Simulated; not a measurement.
# Angle-resolved view of monolayer T-HfS2, strain -1 %, part 2 of 3

How far below the vacuum do the levels of monolayer T-HfS2, strain -1 % lie, and where along the normal do they sit? Spin–orbit coupling is left out of the bands unless a step names it.

DFT, PBEsol, plane-wave PAW, scalar-relativistic; PAW set soft_1.

So far, gap on the k-mesh (eV): step 2 (relaxing the atoms) 1.13.

**3. Layer-resolved bands, DOS and potential (continued)**

Peaks of A(k,E) at the labelled points: for each region the eleven nearest the zero at most, each over 6 % of that point's highest, and the highest may be left out; weight and spread sum the levels within three half widths or 0.3 eV, so near peaks share levels. Peaks of the spectral function, the first 40 of 51 rows:

```
point  weight on  E (eV)  A (1/eV)  weight near the peak  rms spread of levels (eV)
    K      total    -3.6     4.766                     3                      0.134
    K      total   -1.92     6.052                     3                      0.038
    K      total    2.72     2.261                     1                          0
    K      total     3.6     4.329                     2                          0
    K        top   -3.84     0.962                 0.871                      0.137
    K        top    -3.6     1.343                 0.871                      0.137
    K        top   -1.92     1.894                 0.948                      0.039
    K        top    2.72     0.241                 0.104                          0
    K        top     3.6     0.599                 0.277                          0
    K     middle    -3.6     0.874                 0.502                      0.122
    K     middle   -1.94     1.241                 0.591                      0.023
    K     middle    2.72     1.193                 0.529                          0
    K     middle     3.6     2.296                 1.063                          0
    Γ      total   -4.24     2.175                     1                          0
    Γ      total   -2.72     4.285                     2                          0
    Γ      total   -0.96     2.273                     1                          0
    Γ      total       0     4.349                     2                          0
    Γ      total    1.96     4.366                     2                          0
    Γ      total    2.72     2.321                     1                          0
    Γ        top   -4.24     0.558                 0.257                          0
    Γ        top   -2.72     0.884                 0.411                          0
    Γ        top   -0.96     0.665                 0.291                          0
    Γ        top       0     1.608                 0.746                          0
    Γ        top    1.96     0.435                 0.188                          0
    Γ        top    2.72     0.555                 0.249                          0
    Γ     middle   -4.24     0.784                 0.362                          0
    Γ     middle   -2.72     1.393                 0.652                          0
    Γ     middle   -0.96     0.369                 0.163                          0
    Γ     middle       0      0.25                 0.104                          0
    Γ     middle    1.96     2.187                 1.021                          0
    Γ     middle    2.72     0.535                  0.21                          0
    M      total   -4.94     2.163                     1                          0
    M      total   -3.14     2.371                     1                          0
    M      total   -2.46     4.012                     2                      0.049
    M      total   -1.34     2.766                     2                      0.133
    M      total    -1.1     2.742                     2                      0.133
    M      total    1.14     2.161                     1                          0
    M      total    4.16     4.055                     2                      0.036
    M        top   -4.94     0.587                 0.271                          0
    M        top   -3.14     0.788                 0.339                          0
```

The DOS has structure finer than the step of the table below, so its rows give means over 1 eV, whole bins alone (the curve runs from -14.8 to 5.84 eV). Peaks (eV: height): total -11.8: 51.3, -2.5: 6.96; Hf 4f -11.8: 49.3; S 3p -3.4: 3.67, -2.5: 4.63, -1.4: 3.42, -0.6: 2.84; S 3s -12.0: 3.30, -11.3: 3.99; Hf 5d -2.5: 2.07, 2.0: 1.74, 4.1: 3.84, 5.6: 1.61.

* holds the states left over by the projection beside any projected weight of its own. Table of DOS by E, zero at the valence-band maximum; means over each step; values in states/eV/cell:

```
E (eV)  total    Hf 4f     S 3p     S 3s    Hf 5d    Hf 6s   Hf 6p*
   -14      0        0        0        0        0        0        0
   -13  0.344  0.00709  0.00690    0.207  0.00219    0.119  0.00147
   -12   15.3     13.2   0.0463     1.57    0.282    0.171   0.0178
   -11   2.35    0.749   0.0135     1.35    0.191   0.0263   0.0195
   -10      0        0        0        0        0        0        0
    -9      0        0        0        0        0        0        0
    -8      0        0        0        0        0        0        0
    -7      0        0        0        0        0        0        0
    -6      0        0        0        0        0        0        0
    -5  0.428   1.8e-4    0.251  0.00863    0.104   0.0583  0.00547
    -4   2.04  0.00166     1.30    0.102    0.464    0.148   0.0307
    -3   3.29  0.00226     2.29   0.0466    0.845   0.0492   0.0595
    -2   3.13  0.00396     2.31   0.0875    0.657   0.0204   0.0567
    -1   2.76  0.00863     2.46   0.0323    0.197  0.00949   0.0523
     0  0.345  0.00146    0.322  0.00108   0.0144   5.1e-4  0.00481
     1  0.405   9.7e-5   0.0892  0.00979    0.279   0.0118   0.0155
     2   1.60   8.3e-4    0.304   0.0162     1.18   0.0243   0.0663
     3   1.52  0.00119    0.368  0.00299     1.07  0.00898   0.0767
     4   2.47   8.7e-4    0.299  0.00663     1.98    0.104   0.0777
     5   1.44   1.7e-4    0.361   0.0818    0.696   0.0184    0.279
```

Sums over each group's atoms; a table of it gives point samples, which can step over narrow peaks. The DOS of the group by E, zero at the valence-band maximum; values in states/eV:

```
E (eV)  layer 2: Hf 4f  layer 1: S 3p  layer 3: S 3p  layer 2: Hf 5d  layer 1: S 3s  layer 3: S 3s  layer 2: Hf 6s
   -14               0              0              0               0              0              0               0
   -13         0.00144        0.00274        0.00274         0.00143         0.0876         0.0876           0.117
   -12            14.9         0.0304         0.0304           0.408           1.20           1.20           0.157
   -11           0.315        0.00465        0.00465          0.0590          0.416          0.416          0.0113
   -10               0              0              0               0              0              0               0
    -9               0              0              0               0              0              0               0
    -8               0              0              0               0              0              0               0
    -7               0              0              0               0              0              0               0
    -6               0              0              0               0              0              0               0
    -5          7.0e-5         0.0974         0.0974          0.0851        0.00262        0.00262          0.0471
    -4         0.00185          0.584          0.584           0.414         0.0624         0.0624           0.170
    -3         0.00128          0.520          0.520           0.377        0.00474        0.00474          0.0280
    -2         0.00418           1.03           1.03           0.463         0.0567         0.0567          0.0214
    -1         0.00762           1.09           1.09           0.198         0.0144         0.0144         0.00538
     0          8.0e-4         0.0728         0.0728         0.00723              0              0               0
     1               0         0.0233         0.0233           0.159        0.00348        0.00348         0.00777
     2         0.00103          0.181          0.181            1.41        0.00883        0.00883          0.0220
     3         0.00112          0.183          0.183           0.905        0.00178        0.00178         0.00474
     4          9.8e-4          0.173          0.173            2.98        0.00581        0.00581           0.173
     5          2.4e-4          0.204          0.204           0.868         0.0603         0.0603         0.00923
```

This run's widths, added to any smearing of the DOS itself: Gaussian 0.35 eV, Lorentzian 0.05 eV plus 0.08 an eV of depth. Table of intensity by binding energy, zero at the valence-band maximum; values in % of the maximum within 13 eV:

```
binding energy (eV)  21.2 eV  40.8 eV  250 eV  1486.7 eV  5414.7 eV
                 -1    0.819    0.870   0.205      0.204      0.268
                  0     4.92     3.91   0.465      0.386      0.614
                  1     40.9     32.0    2.37       1.75       3.75
                  2     55.9     52.7    2.36       2.39       6.77
                  3     53.6     52.6    2.01       2.28       6.67
                  4     35.9     36.2    1.66       1.90       5.62
                  5     9.89     10.4   0.915      0.995       2.06
                  6     1.55     2.20   0.894      0.907       1.09
                  7    0.710     1.67    1.26       1.27       1.38
                  8    0.421     1.99    1.98       1.99       2.12
                  9    0.282     3.24    3.63       3.66       3.86
                 10    0.203     7.74    8.73       8.80       9.39
                 11        -     35.3    37.3       37.8       41.2
                 12        -     60.6    88.9       88.9       89.0
                 13        -     14.1    17.4       17.5       18.8
                 14        -     4.43    5.59       5.62       5.92
```

Maxima picked by a test of local sharpness, so broad peaks and shoulders can be missing; peaks within 0.45 eV of a curve's cut are left out. Valence peaks, by row:

```
photon energy (eV)  binding energy (eV)  height (% of the maximum within 13 eV)  main shell  its share (%)
              21.2                3.389                                   61.09       Hf 5d          52.93
              21.2                2.489                                     100       Hf 5d          60.27
              21.2                1.289                                   48.64        S 3p          71.33
              40.8                11.74                                   68.91       Hf 4f          53.38
              40.8                3.439                                   58.89       Hf 5d          69.02
              40.8                2.489                                     100       Hf 5d          75.22
              40.8                1.289                                   38.69        S 3p          52.88
               250                11.79                                     100       Hf 4f          98.66
              1487                11.79                                     100       Hf 4f          97.32
              5415                11.79                                     100       Hf 4f          87.29
              5415                3.439                                   7.762       Hf 5d           63.5
              5415                2.489                                   12.24       Hf 5d          74.54
              5415                1.339                                   4.626       Hf 5d          45.54
```

From the valence-band maximum. The planar mean, electrostatic potential by z:

```
z (Å)  planar mean, electrostatic potential (eV)
  0.0                                       6.31
  0.5                                       6.31
  1.0                                       6.31
  1.5                                       6.31
  2.0                                       6.31
  2.5                                       6.31
  3.0                                       6.31
  3.5                                       6.31
  4.0                                       6.31
  4.5                                       6.31
  5.0                                       6.30
  5.5                                       6.24
  6.0                                       5.95
  6.5                                       4.50
  7.0                                      -1.50
  7.5                                      -5.63
  8.0                                      -6.26
  8.5                                      -7.72
  9.0                                      -8.61
  9.5                                      -6.96
 10.0                                      -6.38
 10.5                                      -4.96
 11.0                                      0.701
 11.5                                       5.16
 12.0                                       6.08
 12.5                                       6.27
 13.0                                       6.30
 13.5                                       6.31
 14.0                                       6.31
 14.5                                       6.31
 15.0                                       6.31
 15.5                                       6.31
 16.0                                       6.31
 16.5                                       6.31
 17.0                                       6.31
 17.5                                       6.31
```

Shapes are the site's partial DOS without matrix elements, which overweights lines from ligand s bands. The intensity by emission energy less the core level's binding energy, zero at the valence-band maximum; read off at these points; values in % of the unpolarised maximum:

```
emission energy less the core level's binding energy (eV)  S K-beta  S K-beta, E along x  S K-beta, E along y  S K-beta, E along z  S L2,3  Hf L-beta5
                                                   -14.50     0.448                0.426                0.426                0.492    5.11        15.0
                                                   -14.00     0.533                0.494                0.494                0.612    7.87        17.3
                                                   -13.50     0.671                0.597                0.597                0.819    13.8        19.9
                                                   -13.00     0.899                0.767                0.767                 1.16    27.2        22.7
                                                   -12.50      1.22                 1.03                 1.03                 1.58    52.2        25.3
                                                   -12.00      1.51                 1.34                 1.34                 1.85    85.8        27.3
                                                   -11.50      1.52                 1.41                 1.41                 1.73    99.7        28.5
                                                   -11.00      1.30                 1.25                 1.25                 1.42    69.4        28.7
                                                   -10.50      1.14                 1.11                 1.11                 1.18    29.3        28.3
                                                   -10.00      1.11                 1.11                 1.11                 1.10    14.0        27.6
                                                    -9.50      1.18                 1.21                 1.21                 1.14    8.08        27.2
                                                    -9.00      1.33                 1.37                 1.37                 1.25    5.28        27.3
                                                    -8.50      1.55                 1.61                 1.61                 1.43    3.73        28.2
                                                    -8.00      1.86                 1.94                 1.94                 1.69    2.79        30.0
                                                    -7.50      2.30                 2.42                 2.42                 2.05    2.18        32.9
                                                    -7.00      2.94                 3.13                 3.13                 2.57    1.76        36.9
                                                    -6.50      3.97                 4.27                 4.27                 3.37    1.49        42.3
                                                    -6.00      5.78                 6.32                 6.32                 4.68    1.32        49.3
                                                    -5.50      9.55                 10.7                 10.7                 7.16    1.29        57.9
                                                    -5.00      18.3                 21.2                 21.2                 12.6    1.80        67.7
                                                    -4.50      32.9                 36.7                 36.7                 25.1    3.69        78.0
                                                    -4.00      51.2                 53.0                 53.0                 47.4    7.42        87.8
                                                    -3.50      72.9                 77.7                 77.7                 63.2    6.92        95.5
                                                    -3.00      79.8                 85.5                 85.5                 68.3    3.30        99.6
                                                    -2.50      98.5                 98.7                 98.7                 98.3    6.32        99.1
                                                    -2.36      99.8                 98.0                 98.0                  103    7.30        98.1
                                                    -2.26      98.1                 95.5                 95.5                  103    7.76        97.1
                                                    -2.00      88.6                 86.0                 86.0                 93.9    7.36        93.9
                                                    -1.50      85.9                 83.8                 83.8                 89.9    4.05        85.1
                                                    -1.00      83.2                 75.6                 75.6                 98.2    2.75        74.3
                                                    -0.50      59.0                 48.5                 48.5                 80.0    1.23        63.3
                                                     0.00      24.7                 22.4                 22.4                 29.1   0.436        53.0
                                                     0.50      10.7                 9.96                 9.96                 12.2   0.343        44.1
                                                     1.00      6.19                 5.79                 5.79                 7.00   0.296        36.7
```

The run (SCF, states at listed k-points and DOS, PBEsol, HfS2, 3 atoms, k-mesh 12×12×1, cutoff 420 eV) took 4 s on 4 threads of Arm Neoverse V2, shared host.

(Continued in part 3 of 3.)

[Logs are printed without paths, hosts, clocks, repeated set-up lines and the standing remarks that a program may print on its own settings, such as how far it seeks lower states.]

[Hosts, paths, dates, database ids (printed as entryN), source tags and the programs' standing remarks are cut or masked in the printed files.]

[Maps of the electrostatic potential energy from the program leave out the sawtooth potential of an applied field or a dipole correction, so their vacuum need not be flat; work functions include it.]
